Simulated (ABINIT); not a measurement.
# KBr (Pm-3m): a self-consistent loop beyond G0W0, cycle by cycle, part 2 of 3

Aim: iterate the self-energy on KBr (Pm-3m) and follow the gap from cycle to cycle.

ABINIT 10.8.3; LDA and many-body steps on it, plane waves. Known limits of the many-body steps: not at the basis limit; no spin-orbit coupling; coarse k mesh.

So far. Step 5 (evGW0, cycle 1): Against G0W0 in ABINIT (2×2×2 mesh, 51 bands, screening to 106.1 eV, Godby-Needs plasmon pole), the gap moves by +0.475 eV. This first cycle still uses the starting levels; it takes the full correction, at all points of the mesh, and its linearised value is 5.741 eV. Step 6 (evGW0, cycle 2): Against the cycle before, the gap moves by −0.133 eV.

**7. evGW0, cycle 3**

Level of this step: evGW0 on LDA, plane waves, norm-conserving pseudopotentials (ABINIT).

Input file run.abi:

```
acell 3*1.0 Angstrom
rprim 
  4.043499000000 0.000000000000 0.000000000000
  0.000000000000 4.043499000000 0.000000000000
  0.000000000000 0.000000000000 4.043499000000
ntypat 2
znucl 19 35
natom 2
typat 1 2
xred 
  0.000000000000 0.000000000000 0.000000000000
  0.500000000000 0.500000000000 0.500000000000
pp_dirpath "pseudos"
pseudos "K.upf, Br.upf"
ecut 32
ngkpt 2 2 2
nshiftk 1
shiftk 0 0 0
kptopt 1
chksymbreak 0
istwfk *1
occopt 1
irdwfk 1
optdriver 4
nband 51
gwcalctyp 10
ecutsigx 32
symsigma 1
nkptgw 4
kptgw 
  0.0000000000 0.0000000000 0.0000000000
  0.5000000000 0.0000000000 0.0000000000
  0.5000000000 0.5000000000 0.0000000000
  0.5000000000 0.5000000000 0.5000000000
bdgw 
  1 14
  1 14
  1 14
  1 14
ecuteps 3.9
irdscr 1
ppmodel 1
irdqps 1
indata_prefix "in"
outdata_prefix "out"
tmpdata_prefix "tmp"
```

On the command line:

```console
$ OMP_NUM_THREADS=1 mpirun -n 4 abinit run.abi > log
```

The log of the run:

```text
.Version 10.8.3 of ABINIT. v10.8.2 released Aug 2026.

 Symmetries : space group Pm -3 m (#221); Bravais cP (primitive cubic)
[... echo of the input left out ...]
== DATASET  1 ==================================================================
-   mpi_nproc: 4, omp_nthreads: 1 (-1 if OMP is not activated)

--- !DatasetInfo
iteration_state: {dtset: 1, }
dimensions: {natom: 2, nkpt: 4, mband: 51, nsppol: 1, nspinor: 1, nspden: 1, mpw: 3900, }
cutoff_energies: {ecut:  32.0, pawecutdg:  -1.0, }
[...]
.  kptgw no:  2; Maximum DeltaE = (   2.422   0.102) for band index:  1
.  kptgw no:  3; Maximum DeltaE = (   2.264   0.055) for band index:  1
.  kptgw no:  4; Maximum DeltaE = (   4.163   0.037) for band index:  5

== END DATASET(S) ==============================================================
================================================================================

 -outvars: echo values of variables after computation  --------
           etotal      0.0000000000E+00
            nband          51
             nkpt           4
          spgroup         221
 [... the other variables as echoed above ...]

 Calculation completed.
```

Wall time 9.1 s (4 MPI ranks of Arm Neoverse V1, shared host); peak memory 0.72 GiB; 36 s of CPU time.

This step gave:

| Quantity | Value |
| --- | --- |
| quasiparticle gap on the mesh | 6.105 eV |
| gap of the density functional on the mesh | 3.473 eV |
| k of the valence top | 0.5, 0.5, 0 |
| k of the conduction bottom | 0, 0, 0 |
| least direct quasiparticle gap on the computed points | 6.405 eV |

Against the cycle before, the gap moves by +0.022 eV.

**8. evGW0, cycle 4**

run.abi is that of step 7.

The log of the run:

```text
.Version 10.8.3 of ABINIT. v10.8.2 released Aug 2026.

 Symmetries : space group Pm -3 m (#221); Bravais cP (primitive cubic)
[... echo of the input left out ...]
== DATASET  1 ==================================================================
-   mpi_nproc: 4, omp_nthreads: 1 (-1 if OMP is not activated)

--- !DatasetInfo
iteration_state: {dtset: 1, }
dimensions: {natom: 2, nkpt: 4, mband: 51, nsppol: 1, nspinor: 1, nspden: 1, mpw: 3900, }
cutoff_energies: {ecut:  32.0, pawecutdg:  -1.0, }
[...]
.  kptgw no:  2; Maximum DeltaE = (  -4.999  -0.015) for band index:  1
.  kptgw no:  3; Maximum DeltaE = (  -5.359  -0.036) for band index:  1
.  kptgw no:  4; Maximum DeltaE = (  -6.194  -0.058) for band index:  1

== END DATASET(S) ==============================================================
================================================================================

 -outvars: echo values of variables after computation  --------
           etotal      0.0000000000E+00
            nband          51
             nkpt           4
          spgroup         221
 [... the other variables as echoed above ...]

 Calculation completed.
```

Run time: 9.1 s. Hardware: 4 MPI ranks; peak memory 0.72 GiB; 36 s of CPU time.

Numbers from this step:

| Quantity | Value |
| --- | --- |
| quasiparticle gap on the mesh | 6.082 eV |
| gap of the density functional on the mesh | 3.473 eV |
| k of the valence top | 0.5, 0.5, 0 |
| k of the conduction bottom | 0, 0, 0 |
| least direct quasiparticle gap on the computed points | 6.387 eV |

Against the cycle before, the gap moves by −0.023 eV.

**9. evGW0, cycle 5**

run.abi is that of step 8.

The log of the run:

```text
.Version 10.8.3 of ABINIT. v10.8.2 released Aug 2026.

 Symmetries : space group Pm -3 m (#221); Bravais cP (primitive cubic)
[... echo of the input left out ...]
== DATASET  1 ==================================================================
-   mpi_nproc: 4, omp_nthreads: 1 (-1 if OMP is not activated)

--- !DatasetInfo
iteration_state: {dtset: 1, }
dimensions: {natom: 2, nkpt: 4, mband: 51, nsppol: 1, nspinor: 1, nspden: 1, mpw: 3900, }
cutoff_energies: {ecut:  32.0, pawecutdg:  -1.0, }
[...]
.  kptgw no:  2; Maximum DeltaE = (   2.486   0.122) for band index:  1
.  kptgw no:  3; Maximum DeltaE = (   2.147   0.077) for band index:  1
.  kptgw no:  4; Maximum DeltaE = (   1.742   0.047) for band index:  1

== END DATASET(S) ==============================================================
================================================================================

 -outvars: echo values of variables after computation  --------
           etotal      0.0000000000E+00
            nband          51
             nkpt           4
          spgroup         221
 [... the other variables as echoed above ...]

 Calculation completed.
```

It took 9.2 s on 4 MPI ranks; peak memory 0.62 GiB; 36 s of CPU time.

Numbers from this step:

| Item | Value |
| --- | --- |
| quasiparticle gap on the mesh | 6.102 eV |
| gap of the density functional on the mesh | 3.473 eV |
| k of the valence top | 0.5, 0.5, 0 |
| k of the conduction bottom | 0, 0, 0 |
| least direct quasiparticle gap on the computed points | 6.402 eV |

Against the cycle before, the gap moves by +0.020 eV.

**10. Screening, 2×2×2 mesh, 51 bands, screening to 106.1 eV**

This step: RPA screening on LDA, plane waves, norm-conserving pseudopotentials.

run.abi: that of step 9 with these lines changed.

```diff
@@ -23,22 +23,13 @@
 irdwfk 1
-optdriver 4
+optdriver 3
 nband 51
+ecuteps 3.9
+inclvkb 2
+awtr 1
+symchi 1
 gwcalctyp 10
-ecutsigx 32
-symsigma 1
-nkptgw 4
-kptgw 
-  0.0000000000 0.0000000000 0.0000000000
-  0.5000000000 0.0000000000 0.0000000000
-  0.5000000000 0.5000000000 0.0000000000
-  0.5000000000 0.5000000000 0.5000000000
-bdgw 
-  1 14
-  1 14
-  1 14
-  1 14
-ecuteps 3.9
-irdscr 1
-ppmodel 1
-irdqps 1
+mbpt_sciss 2.704 eV
+nqptdm 1
+qptdm 
+  0 0 0
 indata_prefix "in"
```

The log of the run:

```text
.Version 10.8.3 of ABINIT. v10.8.2 released Aug 2026.

 Symmetries : space group Pm -3 m (#221); Bravais cP (primitive cubic)
[... echo of the input left out ...]
== DATASET  1 ==================================================================
-   mpi_nproc: 4, omp_nthreads: 1 (-1 if OMP is not activated)

--- !DatasetInfo
iteration_state: {dtset: 1, }
dimensions: {natom: 2, nkpt: 4, mband: 51, nsppol: 1, nspinor: 1, nspden: 1, mpw: 3900, }
cutoff_energies: {ecut:  32.0, pawecutdg:  -1.0, }
electrons: {nelect:   1.60000000E+01, charge:   0.00000000E+00, occopt:   1.00000000E+00, tsmear:   1.00000000E-02, }

 SCREENING: Calculation of the susceptibility and dielectric matrices

 Based on a program developped by R.W. Godby, V. Olevano, G. Onida, and L. Reining.
 Incorporated in ABINIT by V. Olevano, G.-M. Rignanese, and M. Torrent.
.Using double precision arithmetic ; gwpc =  8

[... cell and pseudopotentials left out ...]
--------------------------------------------------------------------------------

 ==== K-mesh for the wavefunctions ====
 Number of points in the irreducible wedge :     4
[... list of points left out ...]
 Together with 48 symmetry operations and time-reversal symmetry
 yields     8 points in the full Brillouin Zone.

 ==== Q-mesh for the screening function ====
 Number of points in the irreducible wedge :     4
[... list of points left out ...]
 Together with 48 symmetry operations and time-reversal symmetry
 yields     8 points in the full Brillouin Zone.

 setmesh: FFT mesh size selected  =    27x   27x   27
          total number of points  =        19683

 vcoul_init : cutoff-mode = AUXILIARY_FUNCTION
 q-points for optical limit:   1
     1)      0.000010    0.000020    0.000030

 Dielectric matrix will be calculated only for some
 selected q points provided by the user through the input variables
 nqptdm and qptdm

- screening: taking advantage of time-reversal symmetry
- Maximum band index for partially occupied states nbvw = 8
- Remaining bands to be divided among processors   nbcw = 43
- Number of bands treated by each node ~10

 rdqps: reading QP wavefunctions of the previous step
        looking for file in_QPS
 file not found, 1st iteration initialized with KS eigenelements

 screening : performing a first self-consistency
 update of the energies in W by a scissor operator
 applying a scissor operator of [eV] :   2.704

 Number of electrons calculated from density =   16.0000; Expected =   16.0000
 average of density, n =  0.035863
 r_s =    1.8811
 omega_plasma =   18.2676 [eV]

 calculating chi0 at frequencies [eV] :
  1    0.000000E+00    0.000000E+00
  2    0.000000E+00    1.826759E+01

--------------------------------------------------------------------------------
  q-point number  1        q = ( 0.000000, 0.000000, 0.000000) [r.l.u.]
--------------------------------------------------------------------------------
[... chi0 elements left out ...]
 For q-point:  0.000010 0.000020 0.000030
  dielectric constant =   2.9947
  dielectric constant without local fields =   3.4176

  Average fulfillment of the sum rule on Im[epsilon] for q-point    1 :     66.87  [%]
[... wings left out ...]
== END DATASET(S) ==============================================================
================================================================================

 -outvars: echo values of variables after computation  --------
           etotal      0.0000000000E+00
            nband          51
             nkpt           4
          spgroup         221
 [... the other variables as echoed above ...]

 Calculation completed.
```

The job ended after 2.9 s (4 MPI ranks; peak memory 0.11 GiB; 11 s of CPU time).

This step gave:

* ε∞ with local fields, on this mesh, along the program's q direction: 2.995
* the same without local fields: 3.418
* plasma frequency: 18.27 eV
* plane waves in the screening matrix: 171

This screening uses the functional's bands under a rigid shift, the mean opening of the cycle before.

**11. Screening, 2×2×2 mesh, 51 bands, screening to 106.1 eV**

This step: RPA screening on LDA from quasiparticle energies, plane waves, norm-conserving pseudopotentials.

run.abi: that of step 10 with these lines changed.

```diff
@@ -29,7 +29,9 @@
 symchi 1
+irdqps 1
 gwcalctyp 10
-mbpt_sciss 2.704 eV
-nqptdm 1
+nqptdm 3
 qptdm 
-  0 0 0
+  0.5000000000 0.0000000000 0.0000000000
+  0.5000000000 0.5000000000 0.0000000000
+  0.5000000000 0.5000000000 0.5000000000
 indata_prefix "in"
```

Input file mrgscr.stdin:

```
2
merged
q0_SCR
out_SCR
1
```

On the command line:

```console
$ OMP_NUM_THREADS=1 mpirun -n 4 abinit run.abi > log; mrgscr < mrgscr.stdin
```

The log of the run:

```text
.Version 10.8.3 of ABINIT. v10.8.2 released Aug 2026.

 Symmetries : space group Pm -3 m (#221); Bravais cP (primitive cubic)
[... echo of the input left out ...]
== DATASET  1 ==================================================================
-   mpi_nproc: 4, omp_nthreads: 1 (-1 if OMP is not activated)

--- !DatasetInfo
iteration_state: {dtset: 1, }
dimensions: {natom: 2, nkpt: 4, mband: 51, nsppol: 1, nspinor: 1, nspden: 1, mpw: 3900, }
cutoff_energies: {ecut:  32.0, pawecutdg:  -1.0, }
[...]
q-point number  1        q = ( 0.500000, 0.000000, 0.000000) [r.l.u.]
--------------------------------------------------------------------------------
[... chi0 elements left out ...]
  Average fulfillment of the sum rule on Im[epsilon] for q-point    2 :     79.89  [%]

--------------------------------------------------------------------------------
  q-point number  2        q = ( 0.500000, 0.500000, 0.000000) [r.l.u.]
--------------------------------------------------------------------------------
[... chi0 elements left out ...]
  Average fulfillment of the sum rule on Im[epsilon] for q-point    3 :     75.09  [%]

 [... 1 further q-points ...]
```

Elapsed: 2.8 s, on 4 MPI ranks; peak memory 0.1 GiB.

Numbers from this step:

| Property | Result |
| --- | --- |
| plasma frequency | 18.27 eV |
| plane waves in the screening matrix | 171 |

This screening reads the quasiparticle levels of the cycle before.

**12. evGW, cycle 1**

This step: evGW on LDA, plane waves, norm-conserving pseudopotentials.

run.abi: that of step 11 with these lines changed.

```diff
@@ -23,12 +23,10 @@
 irdwfk 1
-optdriver 3
+optdriver 4
 nband 51
-ecuteps 3.9
-inclvkb 2
-awtr 1
-symchi 1
-irdqps 1
 gwcalctyp 10
-nqptdm 3
-qptdm 
+ecutsigx 32
+symsigma 1
+nkptgw 4
+kptgw 
+  0.0000000000 0.0000000000 0.0000000000
   0.5000000000 0.0000000000 0.0000000000
@@ -36,2 +34,11 @@
   0.5000000000 0.5000000000 0.5000000000
+bdgw 
+  1 14
+  1 14
+  1 14
+  1 14
+ecuteps 3.9
+irdscr 1
+ppmodel 1
+irdqps 1
 indata_prefix "in"
```

On the command line:

```console
$ OMP_NUM_THREADS=1 mpirun -n 4 abinit run.abi > log
```

The log of the run:

```text
.Version 10.8.3 of ABINIT. v10.8.2 released Aug 2026.

 Symmetries : space group Pm -3 m (#221); Bravais cP (primitive cubic)
[... echo of the input left out ...]
== DATASET  1 ==================================================================
-   mpi_nproc: 4, omp_nthreads: 1 (-1 if OMP is not activated)

--- !DatasetInfo
iteration_state: {dtset: 1, }
dimensions: {natom: 2, nkpt: 4, mband: 51, nsppol: 1, nspinor: 1, nspden: 1, mpw: 3900, }
cutoff_energies: {ecut:  32.0, pawecutdg:  -1.0, }
[...]
.  kptgw no:  2; Maximum DeltaE = (  -6.050  -0.070) for band index:  1
.  kptgw no:  3; Maximum DeltaE = (  -6.296  -0.046) for band index:  1
.  kptgw no:  4; Maximum DeltaE = (  -5.295  -0.035) for band index:  1

== END DATASET(S) ==============================================================
================================================================================

 -outvars: echo values of variables after computation  --------
           etotal      0.0000000000E+00
            nband          51
             nkpt           4
          spgroup         221
 [... the other variables as echoed above ...]

 Calculation completed.
```

Run time: 9.2 s. Hardware: 4 MPI ranks; peak memory 0.65 GiB; 36 s of CPU time.

Numbers from this step:

```
quasiparticle gap on the mesh                         : 6.643 eV
gap of the density functional on the mesh             : 3.473 eV
k of the valence top                                  : 0.5, 0.5, 0
k of the conduction bottom                            : 0, 0, 0
least direct quasiparticle gap on the computed points : 6.944 eV
```

Against G0W0 in ABINIT (2×2×2 mesh, 51 bands, screening to 106.1 eV, Godby-Needs plasmon pole), the gap moves by +0.902 eV.

**13. Screening, 2×2×2 mesh, 51 bands, screening to 106.1 eV**

This step: RPA screening on LDA, plane waves, norm-conserving pseudopotentials.

run.abi: that of step 12 with these lines changed.

```diff
@@ -23,22 +23,13 @@
 irdwfk 1
-optdriver 4
+optdriver 3
 nband 51
+ecuteps 3.9
+inclvkb 2
+awtr 1
+symchi 1
 gwcalctyp 10
-ecutsigx 32
-symsigma 1
-nkptgw 4
-kptgw 
-  0.0000000000 0.0000000000 0.0000000000
-  0.5000000000 0.0000000000 0.0000000000
-  0.5000000000 0.5000000000 0.0000000000
-  0.5000000000 0.5000000000 0.5000000000
-bdgw 
-  1 14
-  1 14
-  1 14
-  1 14
-ecuteps 3.9
-irdscr 1
-ppmodel 1
-irdqps 1
+mbpt_sciss 3.264 eV
+nqptdm 1
+qptdm 
+  0 0 0
 indata_prefix "in"
```

The log of the run:

```text
.Version 10.8.3 of ABINIT. v10.8.2 released Aug 2026.

 Symmetries : space group Pm -3 m (#221); Bravais cP (primitive cubic)
[... echo of the input left out ...]
== DATASET  1 ==================================================================
-   mpi_nproc: 4, omp_nthreads: 1 (-1 if OMP is not activated)

--- !DatasetInfo
iteration_state: {dtset: 1, }
dimensions: {natom: 2, nkpt: 4, mband: 51, nsppol: 1, nspinor: 1, nspden: 1, mpw: 3900, }
cutoff_energies: {ecut:  32.0, pawecutdg:  -1.0, }
[...]
[... chi0 elements left out ...]
 For q-point:  0.000010 0.000020 0.000030
  dielectric constant =   2.8929
  dielectric constant without local fields =   3.2859

  Average fulfillment of the sum rule on Im[epsilon] for q-point    1 :     68.29  [%]
[... wings left out ...]
== END DATASET(S) ==============================================================
================================================================================

 -outvars: echo values of variables after computation  --------
           etotal      0.0000000000E+00
            nband          51
             nkpt           4
          spgroup         221
 [... the other variables as echoed above ...]

 Calculation completed.
```

Run time: 3.1 s. Hardware: 4 MPI ranks; peak memory 0.26 GiB; 12 s of CPU time.

This step gave:

| Quantity | Value |
| --- | --- |
| ε∞ with local fields, on this mesh, along the program's q direction | 2.893 |
| the same without local fields | 3.286 |
| plasma frequency | 18.27 eV |
| plane waves in the screening matrix | 171 |

This screening uses the functional's bands under a rigid shift, the mean opening of the cycle before.

**14. Screening, 2×2×2 mesh, 51 bands, screening to 106.1 eV**

This step: RPA screening on LDA from quasiparticle energies, plane waves, norm-conserving pseudopotentials.

run.abi: that of step 13 with these lines changed.

```diff
@@ -29,7 +29,9 @@
 symchi 1
+irdqps 1
 gwcalctyp 10
-mbpt_sciss 3.264 eV
-nqptdm 1
+nqptdm 3
 qptdm 
-  0 0 0
+  0.5000000000 0.0000000000 0.0000000000
+  0.5000000000 0.5000000000 0.0000000000
+  0.5000000000 0.5000000000 0.5000000000
 indata_prefix "in"
```

mrgscr.stdin is that of step 11.

On the command line:

```console
$ OMP_NUM_THREADS=1 mpirun -n 4 abinit run.abi > log; mrgscr < mrgscr.stdin
```

The log of the run:

```text
.Version 10.8.3 of ABINIT. v10.8.2 released Aug 2026.

 Symmetries : space group Pm -3 m (#221); Bravais cP (primitive cubic)
[... echo of the input left out ...]
== DATASET  1 ==================================================================
-   mpi_nproc: 4, omp_nthreads: 1 (-1 if OMP is not activated)

--- !DatasetInfo
iteration_state: {dtset: 1, }
dimensions: {natom: 2, nkpt: 4, mband: 51, nsppol: 1, nspinor: 1, nspden: 1, mpw: 3900, }
cutoff_energies: {ecut:  32.0, pawecutdg:  -1.0, }
[...]
q-point number  1        q = ( 0.500000, 0.000000, 0.000000) [r.l.u.]
--------------------------------------------------------------------------------
[... chi0 elements left out ...]
  Average fulfillment of the sum rule on Im[epsilon] for q-point    2 :     82.38  [%]

--------------------------------------------------------------------------------
  q-point number  2        q = ( 0.500000, 0.500000, 0.000000) [r.l.u.]
--------------------------------------------------------------------------------
[... chi0 elements left out ...]
  Average fulfillment of the sum rule on Im[epsilon] for q-point    3 :     77.42  [%]

 [... 1 further q-points ...]
```

Elapsed: 3 s, on 4 MPI ranks; peak memory 0.33 GiB.

This step gave:

* plasma frequency: 18.27 eV
* plane waves in the screening matrix: 171

This screening reads the quasiparticle levels of the cycle before.

(Continued in part 3 of 3.)

[Paths, hosts, dates, memory and timing lines, banners, echoed tables and standing remarks are left out of the program output.]

[Logs are printed without paths, hosts, clocks, repeated set-up lines and the standing remarks that a program may print on its own settings, such as how far it seeks lower states.]

[Runs of the session that timed out or met a known fault of the program may be left out.]

[Hosts, paths, dates, database ids (printed as entryN), source tags and the programs' standing remarks are cut or masked in the printed files.]

[G0W0 gaps are taken among the corrected bands and points alone; a level outside them can change the order at an edge.]

[Where the unnamed code stands beside ABINIT at settings called matched, ABINIT's density can come from a denser mesh and the files from another edition; pairs whose starting gaps differed by over 0.03 eV were left out, so agreement reads better than it is.]
